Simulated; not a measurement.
# Bilayer T-PbI2: surface electronic structure, part 3 of 3

Aim: the bands that angle-resolved photoemission would see on bilayer T-PbI2, and the vacuum level.

DFT, PBEsol, plane-wave PAW, default files, scalar-relativistic (the session's first sound run).

So far, gap on the k-mesh (eV): step 2 (the crystal that the slab is cut from) 2.12.

### Step 4. Layer-resolved bands, DOS and potential (continued)

How the area divides among the shells (%):

| shell | 21.2 eV | 60 eV | 100 eV | 1486.7 eV | 5950 eV |
| --- | --- | --- | --- | --- | --- |
| I 5s | 0.0 | 1.0 | 5.2 | 6.9 | 10.7 |
| I 5p | 91.0 | 3.4 | 9.8 | 15.4 | 16.8 |
| Pb 6s | 2.9 | 0.2 | 0.8 | 1.8 | 3.6 |
| Pb 6p | 6.1 | 0.3 | 0.7 | 0.9 | 1.7 |
| Pb 5d | 0.0 | 95.1 | 83.6 | 75.0 | 67.2 |

Regions along c: top from 15.3 to 22.1 Å, middle from 10.4 to 15.3 Å.

States with weight above 0.08 nearest the zero at K of the zone, within the window kept, -3.6 to 5.6 eV (levels that the program groups as degenerate share a row):

```csv
E (eV),"weight, total","weight, top","weight, middle"
-3.16,2.00,0.50,1.00
-2.87,1.00,0.24,0.52
-2.76,2.00,0.76,0.47
-2.57,1.00,0.30,0.39
-1.62,2.00,0.70,0.61
-1.01,2.00,0.54,0.92
-0.70,1.00,0.32,0.37
-0.22,1.00,0.28,0.45
3.34,2.00,0.77,0.46
3.96,2.00,0.75,0.49
```

States with weight above 0.08 nearest the zero at Γ of the zone, within the window kept, -3.6 to 5.6 eV (levels that the program groups as degenerate share a row):

| E (eV) | weight, total | weight, top | weight, middle |
| --- | --- | --- | --- |
| -2.06 | 1.00 | 0.21 | 0.58 |
| -1.28 | 1.00 | 0.40 | 0.20 |
| -1.15 | 2.00 | 0.26 | 1.49 |
| -0.99 | 2.00 | 0.64 | 0.71 |
| -0.82 | 2.00 | 0.85 | 0.30 |
| -0.78 | 1.00 | 0.41 | 0.18 |
| -0.71 | 2.00 | 0.48 | 1.03 |
| 0.00 | 1.00 | 0.25 | 0.49 |
| 2.29 | 1.00 | 0.33 | 0.34 |
| 2.48 | 1.00 | 0.32 | 0.36 |

States with weight above 0.08 nearest the zero at M of the zone, within the window kept, -3.6 to 5.6 eV (levels that the program groups as degenerate share a row):

```
E (eV)  weight, total  weight, top  weight, middle
 -2.60           1.00         0.24            0.51
 -2.12           1.00         0.23            0.53
 -2.08           1.00         0.37            0.26
 -1.91           1.00         0.34            0.32
 -1.63           1.00         0.32            0.35
 -1.21           1.00         0.37            0.26
 -1.12           1.00         0.33            0.34
 -0.94           1.00         0.28            0.44
 -0.84           1.00         0.24            0.51
 -0.52           1.00         0.28            0.43
```

The largest force component on a free atom is 0.070 eV/Å. The relaxation held a dispersion term that this run leaves out, so the two needn't agree; the term doesn't enter the levels.

### Step 5. With spin–orbit coupling

This step: DFT, PBEsol, plane-wave PAW, default files, with spin-orbit coupling.

Spin–orbit coupling splits and shifts levels of heavy atoms, so the bands are solved again with spinors.

input.yaml

```yaml
crystal:
  lattice:
    - [4.4410408264, 0.0, 0.0]
    - [-2.2205204132, 3.8460541749, 0.0]
    - [0.0, 0.0, 25.67481]
  atoms:
    - { symbol: I, position: [0.3333333333, 0.6666666667, 0.7056586523] }
    - { symbol: Pb, position: [0.0, 0.0, 0.6316781256] }
    - { symbol: I, position: [0.6666666667, 0.3333333333, 0.5579584282] }
    - { symbol: I, position: [0.3333333333, 0.6666666667, 0.4420415718] }
    - { symbol: Pb, position: [0.0, 0.0, 0.3683218744] }
    - { symbol: I, position: [0.6666666667, 0.3333333333, 0.2943413477] }
kpoints:
  mp_grid: { grid: [6, 6, 1] }
  band_path:
    path:
      - [0.3333333333333, 0.3333333333333, 0.0]
      - [0.0, 0.0, 0.0]
      - [0.5, 0.0, 0.0]
      - [0.3333333333333, 0.3333333333333, 0.0]
    npoints: 20
scf:
  occupations: { method: fermi_dirac, width: 0.02 }
  n_extra_bands: 28
hamiltonian:
  xc: pbesol
  pseudopotentials: { kind: paw_fr }
output:
  forces: true
  write_potential: true
  volumetric_format: []
  fatbands: true
magnetization:
  noncollinear: true
  spin_orbit: true
```

Command:

```
> dft run input.yaml --threads 4 --pin off --max-ram 12288MiB --backend cpu --events-out ev --progress --plain --runs-dir out
```

Numbers of over 12 decimals in the logs are rounded to 6 here.

Log:

```text
[...]
non-collinear run that drives no moment, with spin-orbit: no starting moment large enough to seed its density (crystal.atoms[].spin), no starting occupations that ask for one, no magnetisation constraint and no magnetic field, so the semilocal B_xc is pinned to zero
Crystal: 6 atoms, lattice volume = 438.538 Å³
Basis set: ecut = 420 eV, 8647 PW (Γ), exchange–correlation on 60×60×360 points (8 copies of the dense FFT grid, shifted against one another)
Bands: 124, of which v1, the nominal top of the filled ones, is band 96 counted from 1 (95 counted from 0)
Symmetry: 12 space group operations + 12 with time reversal
[...]
k-points: 7 of 36
Projection manifold: j_resolved (fully-relativistic pseudo-atomic orbitals)
[...]
SCF iter   1: F=—  HF=-53329.956973 eV  |F-HF|=—  |Δ(HF+E_count)|=         —  Δρ=9.47e-3  dr2=9.06e-1  dr2_m=0.00e0 (ungated)  ethr=9.37e-4  |M|=0.00e0 ∫|m|=0.00e0 μB  |m|>n=0.0e0 m-floor=0.0e0 τ_xc=0.0e0  β_m=0.30  ⟨swp⟩=8.4  Hψ=2978  notcnv=0  defer=6
[...]
spin=Noncollinear: Resta preconditioning applied to the charge; magnetization (m_x, m_y, m_z) channels mix plain (no charge-response kernel on spin).
SCF iter   2: F=—  HF=-53329.773289 eV  |F-HF|=—  |Δ(HF+E_count)|=   1.84e-1  Δρ=5.90e-3  dr2=2.47e-1  dr2_m=0.00e0 (ungated)  ethr=9.37e-4  |M|=0.00e0 ∫|m|=0.00e0 μB  |m|>n=0.0e0 m-floor=0.0e0 τ_xc=0.0e0  β_m=0.46  ⟨swp⟩=3.0  Hψ=562  notcnv=0  defer=110
[...]
SCF iter   8: F=-53329.727171 eV  HF=-53329.727171 eV  |F-HF|=4.98e-8  |Δ(HF+E_count)|=   1.45e-6  Δρ=4.18e-6  dr2=8.69e-8  dr2_m=0.00e0 (ungated)  ethr=1.04e-10  |M|=0.00e0 ∫|m|=0.00e0 μB  |m|>n=0.0e0 m-floor=0.0e0 τ_xc=0.0e0  ⟨swp⟩=21.0  Hψ=4514  notcnv=0
SCF 1 converged in 8 iterations: F = -53329.727171 eV  dr2 = 8.69e-8
[...]
SCF converged after 8 iterations
Magnetization: |M| = 0.0000 μB,  M = (+0.0000, +0.0000, +0.0000) μB
Absolute magnetization: 0.0000 μB (∫|m|)
  site 0: m = (+0.0000, +0.0000, +0.0000) μB, |m| = 0.0000 μB  (R = 1.32 Å)
  site 1: m = (+0.0000, +0.0000, +0.0000) μB, |m| = 0.0000 μB  (R = 1.31 Å)
  site 2: m = (+0.0000, +0.0000, +0.0000) μB, |m| = 0.0000 μB  (R = 1.31 Å)
  site 3: m = (+0.0000, +0.0000, +0.0000) μB, |m| = 0.0000 μB  (R = 1.31 Å)
  site 4: m = (+0.0000, +0.0000, +0.0000) μB, |m| = 0.0000 μB  (R = 1.31 Å)
  site 5: m = (+0.0000, +0.0000, +0.0000) μB, |m| = 0.0000 μB  (R = 1.32 Å)
Free energy (F): -53329.727171 eV
[...]
Internal energy: -53329.727171 eV  (E = F + TS)
E sigma→0 (E₀):  -53329.727171 eV
Fermi energy:    1.242652 eV
[...]
--- Forces (eV/Å), atoms counted from 1 ---
  atom   1  I      0.00000000    -0.00000000     0.08573641
  atom   2  Pb     0.00000000     0.00000000     0.05656260
  atom   3  I      0.00000000     0.00000000    -0.01079880
  atom   4  I      0.00000000    -0.00000000     0.01079880
  atom   5  Pb    -0.00000000    -0.00000000    -0.05656260
  atom   6  I     -0.00000000     0.00000000    -0.08573641
  max |Σ_I F_I| component: 1.39e-17 eV/Å
--- Band table (eV; the first three rows and the last of 7) ---
  k-point 0: bands = [... 92 lower, -0.0595, -0.0595, 0.4970, 0.4970, 1.9875, 1.9875, 2.1358, 2.1358, ... 24 higher]
  k-point 1: bands = [... 92 lower, 0.1679, 0.1679, 0.3992, 0.3992, 2.4621, 2.4621, 2.7016, 2.7016, ... 24 higher]
  k-point 2: bands = [... 92 lower, -0.1812, -0.1812, 0.1258, 0.1258, 2.7746, 2.7746, 3.0656, 3.0656, ... 24 higher]
  k-point 6: bands = [... 92 lower, -0.3115, -0.3115, 0.1838, 0.1838, 3.0981, 3.0981, 3.7142, 3.7142, ... 24 higher]
```

Elapsed: 3 min, on 4 threads of Intel Xeon 6975P-C (Granite Rapids), shared host; peak memory 4.9 GiB; 12 min of CPU time.

Numbers from this step:

```yaml
free_energy: -53329.7272 eV
fermi_energy: 1.243 eV
gap_on_the_k_mesh: 1.491 eV
gap_on_the_path: 1.490 eV
least_direct_gap_on_the_path: 1.490 eV
valence_top_on_path: 0 eV
ionisation_potential_upper_face: 5.840 eV
upper_vacuum_level_less_the_lowest_empty_level_kohn_sham_affinity: 4.350 eV
ionisation_potential_lower_face: 5.840 eV
```

Electronic bands along the path, in eV, zero at the valence-band maximum; v1 is the highest filled band, c1 the lowest empty one:

```
  point     v4     v3     v2     v1    c1    c2    c3    c4
      K  -0.81  -0.81  -0.31  -0.31  2.60  2.60  3.22  3.22
halfway  -0.34  -0.34  -0.31  -0.31  2.48  2.48  2.52  2.52
      Γ  -0.56  -0.56   0.00   0.00  1.49  1.49  1.64  1.64
halfway  -0.57  -0.57  -0.19  -0.19  2.15  2.15  2.48  2.48
      M  -0.90  -0.90  -0.50  -0.50  2.35  2.35  2.55  2.55
halfway  -0.59  -0.59  -0.51  -0.51  2.61  2.61  2.85  2.85
      K  -0.81  -0.81  -0.31  -0.31  2.60  2.60  3.22  3.22
```

Side by side:

| quantity | this run | base run | difference |
| --- | --- | --- | --- |
| ionisation potential, upper face (eV) | 5.8403 | 6.0497 | -0.209 |
| upper vacuum level less the lowest empty level (Kohn–Sham affinity) (eV) | 4.3498 | 3.7558 | 0.594 |
| gap on the k-mesh (eV) | 1.4905 | 2.2939 | -0.803 |

One result that differs is the gap on the k-mesh, 1.49 eV against 2.29 eV.

### Step 6. Density and potential on the grid

This step: DFT, PBEsol, plane-wave PAW, default files, scalar-relativistic.

The density, the localisation function and the potential are written on the grid, to look at the bonding.

input.yaml: that of step 5 with these lines changed.

```diff
@@ -14,22 +14,13 @@
   mp_grid: { grid: [6, 6, 1] }
-  band_path:
-    path:
-      - [0.3333333333333, 0.3333333333333, 0.0]
-      - [0.0, 0.0, 0.0]
-      - [0.5, 0.0, 0.0]
-      - [0.3333333333333, 0.3333333333333, 0.0]
-    npoints: 20
 scf:
   occupations: { method: fermi_dirac, width: 0.02 }
-  n_extra_bands: 28
+  n_extra_bands: 8
 hamiltonian:
   xc: pbesol
-  pseudopotentials: { kind: paw_fr }
+  pseudopotentials: { kind: paw }
 output:
   forces: true
+  write_density: true
   write_potential: true
-  volumetric_format: []
-  fatbands: true
-magnetization:
-  noncollinear: true
-  spin_orbit: true
+  elf: true
+  volumetric_format: npy
```

Log:

```text
[...]
Crystal: 6 atoms, lattice volume = 438.538 Å³
Basis set: ecut = 420 eV, 8647 PW (Γ), exchange–correlation on 60×60×360 points (8 copies of the dense FFT grid, shifted against one another)
Bands: 56, of which v1, the nominal top of the filled ones, is band 48 counted from 1 (47 counted from 0)
Symmetry: 12 space group operations
[...]
k-points: 7 of 36
[...]
SCF iter   1: F=—  HF=-53242.635226 eV  |F-HF|=—  |Δ(HF+E_count)|=         —  Δρ=1.61e-3  dr2=3.69e-2  ethr=1.77e-3  ⟨swp⟩=12.6  Hψ=2007  notcnv=0
[...]
SCF iter   7: F=-53242.630188 eV  HF=-53242.630187 eV  |F-HF|=2.23e-7  |Δ(HF+E_count)|=   9.87e-7  Δρ=4.57e-6  dr2=9.51e-8  ethr=1.04e-10  ⟨swp⟩=17.6  Hψ=3340  notcnv=0
SCF 1 converged in 7 iterations: F = -53242.630188 eV  dr2 = 9.51e-8
[...]
SCF converged after 7 iterations
Free energy (F): -53242.630188 eV
[...]
Internal energy: -53242.630188 eV  (E = F + TS)
E sigma→0 (E₀):  -53242.630188 eV
Fermi energy:    1.466183 eV
[...]
--- Forces (eV/Å), atoms counted from 1 ---
  atom   1  I      0.00000000    -0.00000000     0.06969530
  atom   2  Pb     0.00000000     0.00000000     0.05557738
  atom   3  I     -0.00000000     0.00000000     0.01702941
  atom   4  I      0.00000000    -0.00000000    -0.01702941
  atom   5  Pb    -0.00000000    -0.00000000    -0.05557738
  atom   6  I      0.00000000     0.00000000    -0.06969530
  max |Σ_I F_I| component: 2.46e-18 eV/Å
--- Band table (eV; the first three rows and the last of 7) ---
  k-point 0: bands = [... 44 lower, -0.4651, -0.3952, -0.3952, 0.3154, 2.6093, 2.7914, 3.5803, 3.5803, ... 4 higher]
  k-point 1: bands = [... 44 lower, -0.5485, -0.3722, 0.0656, 0.2643, 3.0840, 3.3411, 3.6655, 3.8046, ... 4 higher]
  k-point 2: bands = [... 44 lower, -0.7183, -0.4614, -0.3834, -0.0438, 3.1719, 3.4818, 4.0165, 4.1031, ... 4 higher]
  k-point 6: bands = [... 44 lower, -0.6932, -0.6932, -0.3829, 0.0986, 3.6591, 3.6591, 4.2743, 4.2743, ... 4 higher]
```

Elapsed: 1.8 s, on 4 threads; peak memory 1 GiB; 6.4 s of CPU time.

This step gave:

* free energy: -53242.6302 eV
* Fermi energy: 1.466 eV
* gap on the k-mesh: 2.294 eV
* ionisation potential, upper face: 6.050 eV
* upper vacuum level less the lowest empty level (Kohn–Sham affinity): 3.756 eV
* ionisation potential, lower face: 6.050 eV

Electrostatic potential energy in the ca plane at fractional y = 0.000, with atoms of Pb within 0.2 Å of it. With pseudopotentials it is smooth inside the atoms' cores, unlike the true potential.

Ten even steps from '0' (-38 eV) to '9' (6 eV), each cell a mean:
```
99999999999999999999985001017899999999997301
99999999999999999999987200048999999999998610
99999999999999999999998754688999999999999865
99999999999999999999999888899999999999999988
99999999999999999998899999999889999999889999
99999999999999999998889999999888999998889999
99999999999999999998899999999888999999889999
99999999999999999999999998999999999999999998
99999999999999999999998877789999999999999887
99999999999999999999998521368999999999998741
99999999999999999999986000027999999999998400
99999999999999999999984013006899999999997202
```
Columns run along c (16.0 Å, from fractional 0.02 to 0.64 of the cell; values clipped at the 3rd and 97th percentile), rows up along a (4.4 Å). Atoms in or near the plane, at fractional coordinates: Pb at (0.63, 0.00), Pb at (0.37, 0.00).

Valence density in the ca plane at fractional y = 0.000, with atoms of Pb within 0.2 Å of it. It is the smooth field of the valence electrons, not physical close to the nuclei.

Ten steps, logarithmic in the rise over the least value, from '0' (0.0 e/Å³) to '9' (8.9 e/Å³), each cell a mean:
```
00000000000000000000024799863100000000012579
00000000000000000000113577642100000000012357
00000000000000000001112344322111000001111234
00000000000000000111221122211221100011221122
00000000000000000122221111112222110112222111
00000000000000000122322110112232211112322110
00000000000000000122221111112222211112222111
00000000000000000112221111112222110112222111
00000000000000000011112233221111100001111223
00000000000000000000112456532110000000112346
00000000000000000000113688752100000000012478
00000000000000000000024799863100000000012589
```
Columns run along c (16.0 Å, from fractional 0.02 to 0.64 of the cell), rows up along a (4.4 Å). Atoms in or near the plane, at fractional coordinates: Pb at (0.63, 0.00), Pb at (0.37, 0.00).

ELF in the ca plane at fractional y = 0.000, with atoms of Pb within 0.2 Å of it. It is the smooth field of the valence electrons, not physical close to the nuclei.

Ten even steps from '0' (0.00) to '9' (0.76), each cell a mean:
```
00000000000000000000125410254200000000013530
00000000000000000011124544553111000001112454
00000000000000001344322455432344200024432345
00000000000000124678753223224687620147874223
00000000000000146899985211137999730269997421
00000000000000247999997310158999831279999620
00000000000000247999996310148999831269998521
00000000000000135789874212235898720158986321
00000000000000013466532344323466410135653234
00000000000000000122223455542222100012222355
00000000000000000000124521353100000000013541
00000000000000000000135300154200000000014520
```
Columns run along c (16.0 Å, from fractional 0.02 to 0.64 of the cell), rows up along a (4.4 Å). Atoms in or near the plane, at fractional coordinates: Pb at (0.63, 0.00), Pb at (0.37, 0.00).

### Step 7. Spin texture

This step: DFT, PBEsol, plane-wave PAW, default files, with spin-orbit coupling.

Spinor states on a small grid round the zone centre. With an inversion centre and no moments every level is a pair of opposite spins, so no net spin is expected.

input.yaml: that of step 6 with these lines changed.

```diff
@@ -14,13 +14,27 @@
   mp_grid: { grid: [6, 6, 1] }
+  band_path:
+    path:
+      - [-0.2827254, -0.1034847, 0.0]
+      - [-0.2120441, -0.1388254, 0.0]
+      - [-0.1413627, -0.1741661, 0.0]
+      - [-0.0706814, -0.2095067, 0.0]
+      - [0.0, -0.2448474, 0.0]
+      - [0.0706814, -0.2801881, 0.0]
+      # [... 73 more points ...]
+      - [0.2120441, 0.1388254, 0.0]
+      - [0.2827254, 0.1034847, 0.0]
+    npoints: 1
 scf:
   occupations: { method: fermi_dirac, width: 0.02 }
-  n_extra_bands: 8
+  n_extra_bands: 28
 hamiltonian:
   xc: pbesol
-  pseudopotentials: { kind: paw }
+  pseudopotentials: { kind: paw_fr }
 output:
   forces: true
-  write_density: true
   write_potential: true
-  elf: true
-  volumetric_format: npy
+  volumetric_format: []
+  fatbands: true
+magnetization:
+  noncollinear: true
+  spin_orbit: true
```

Log:

```text
[...]
Crystal: 6 atoms, lattice volume = 438.538 Å³
Basis set: ecut = 420 eV, 8647 PW (Γ), exchange–correlation on 60×60×360 points (8 copies of the dense FFT grid, shifted against one another)
Bands: 124, of which v1, the nominal top of the filled ones, is band 96 counted from 1 (95 counted from 0)
Symmetry: 12 space group operations + 12 with time reversal
[...]
k-points: 7 of 36
Projection manifold: j_resolved (fully-relativistic pseudo-atomic orbitals)
[...]
SCF iter   8: F=-53329.727171 eV  HF=-53329.727171 eV  |F-HF|=4.98e-8  |Δ(HF+E_count)|=   1.45e-6  Δρ=4.18e-6  dr2=8.69e-8  dr2_m=0.00e0 (ungated)  ethr=1.04e-10  |M|=0.00e0 ∫|m|=0.00e0 μB  |m|>n=0.0e0 m-floor=0.0e0 τ_xc=0.0e0  ⟨swp⟩=21.0  Hψ=4514  notcnv=0
SCF 1 converged in 8 iterations: F = -53329.727171 eV  dr2 = 8.69e-8
[...]
SCF converged after 8 iterations
Magnetization: |M| = 0.0000 μB,  M = (+0.0000, +0.0000, +0.0000) μB
Absolute magnetization: 0.0000 μB (∫|m|)
  site 0: m = (+0.0000, +0.0000, +0.0000) μB, |m| = 0.0000 μB  (R = 1.32 Å)
  site 1: m = (+0.0000, +0.0000, +0.0000) μB, |m| = 0.0000 μB  (R = 1.31 Å)
  site 2: m = (+0.0000, +0.0000, +0.0000) μB, |m| = 0.0000 μB  (R = 1.31 Å)
  site 3: m = (+0.0000, +0.0000, +0.0000) μB, |m| = 0.0000 μB  (R = 1.31 Å)
  site 4: m = (+0.0000, +0.0000, +0.0000) μB, |m| = 0.0000 μB  (R = 1.31 Å)
  site 5: m = (+0.0000, +0.0000, +0.0000) μB, |m| = 0.0000 μB  (R = 1.32 Å)
Free energy (F): -53329.727171 eV
[...]
Internal energy: -53329.727171 eV  (E = F + TS)
E sigma→0 (E₀):  -53329.727171 eV
Fermi energy:    1.242652 eV
[...]
--- Forces (eV/Å), atoms counted from 1 ---
  atom   1  I      0.00000000    -0.00000000     0.08573641
  atom   2  Pb     0.00000000     0.00000000     0.05656260
  atom   3  I      0.00000000     0.00000000    -0.01079880
  atom   4  I      0.00000000    -0.00000000     0.01079880
  atom   5  Pb    -0.00000000    -0.00000000    -0.05656260
  atom   6  I     -0.00000000     0.00000000    -0.08573641
  max |Σ_I F_I| component: 1.39e-17 eV/Å
--- Band table (eV; the first three rows and the last of 7) ---
  k-point 0: bands = [... 92 lower, -0.0595, -0.0595, 0.4970, 0.4970, 1.9875, 1.9875, 2.1358, 2.1358, ... 24 higher]
  k-point 1: bands = [... 92 lower, 0.1679, 0.1679, 0.3992, 0.3992, 2.4621, 2.4621, 2.7016, 2.7016, ... 24 higher]
  k-point 2: bands = [... 92 lower, -0.1812, -0.1812, 0.1258, 0.1258, 2.7746, 2.7746, 3.0656, 3.0656, ... 24 higher]
  k-point 6: bands = [... 92 lower, -0.3115, -0.3115, 0.1838, 0.1838, 3.0981, 3.0981, 3.7142, 3.7142, ... 24 higher]
```

The job ended after 3.7 min (4 threads; peak memory 5.4 GiB).

This step gave:

```yaml
free_energy: -53329.7272 eV
fermi_energy: 1.243 eV
gap_on_the_k_mesh: 1.491 eV
ionisation_potential_upper_face: 5.840 eV
upper_vacuum_level_less_the_lowest_empty_level_kohn_sham_affinity: 4.350 eV
ionisation_potential_lower_face: 5.840 eV
```

The spin that the program lists for each member of a degenerate pair is arbitrary, and the pair's sum vanishes, so no texture is drawn.

### Step 8. What came out

```yaml
ionisation_potential: 6.05 eV
electron_affinity_kohn_sham: 3.76 eV
```

**Reading.** The valence top of bilayer T-PbI2 lies 6.05 eV below the vacuum and the lowest empty level 3.76 eV without spin–orbit coupling (5.84 and 4.35 eV with it). The gap on the path is nearly direct (the least direct gap, at Γ, is within 0.03 eV); with spin–orbit coupling it is direct at Γ, 1.49 eV. The scalar-relativistic gap is 0.18 eV wider than in the crystal as given, the usual direction, since the bands that disperse along the stacking narrow in few sheets; relaxation of the sheet may add to it. At 21.2 eV the valence spectrum has its highest listed peaks within 10.1 eV at 0.3 eV (I 5p), 1.0 eV (I 5p), 1.4 eV (I 5p), 1.9 eV (I 5p) and 2.4 eV (I 5p). At 1486.7 eV the valence spectrum has its highest listed peaks within 13 eV at 1.0 eV (I 5p), 1.4 eV (I 5p), 1.9 eV (I 5p), 2.4 eV (I 5p) and 11.6 eV (I 5s), and the deeper Pb 5d line at 16.0 eV is higher still (without the spin–orbit splitting that a measurement shows). The shell named is the one with most of the intensity, cross sections included, not always the one with most states there. With spin-orbit coupling on, the ionisation potential moves from 6.05 to 5.84 eV. Semilocal functionals put filled localised shells such as Pb 5d too near the top of the filled states. The affinity uses the Kohn–Sham gap, which is too small, so the true affinity is lower and the true ionisation potential usually higher.

[Logs are printed without paths, hosts, clocks, repeated set-up lines and the standing remarks that a program may print on its own settings, such as how far it seeks lower states.]

[Hosts, paths, dates, database ids (printed as entryN), source tags and the programs' standing remarks are cut or masked in the printed files.]

[Maps of the electrostatic potential energy from the program leave out the sawtooth potential of an applied field or a dipole correction, so their vacuum need not be flat; work functions include it.]
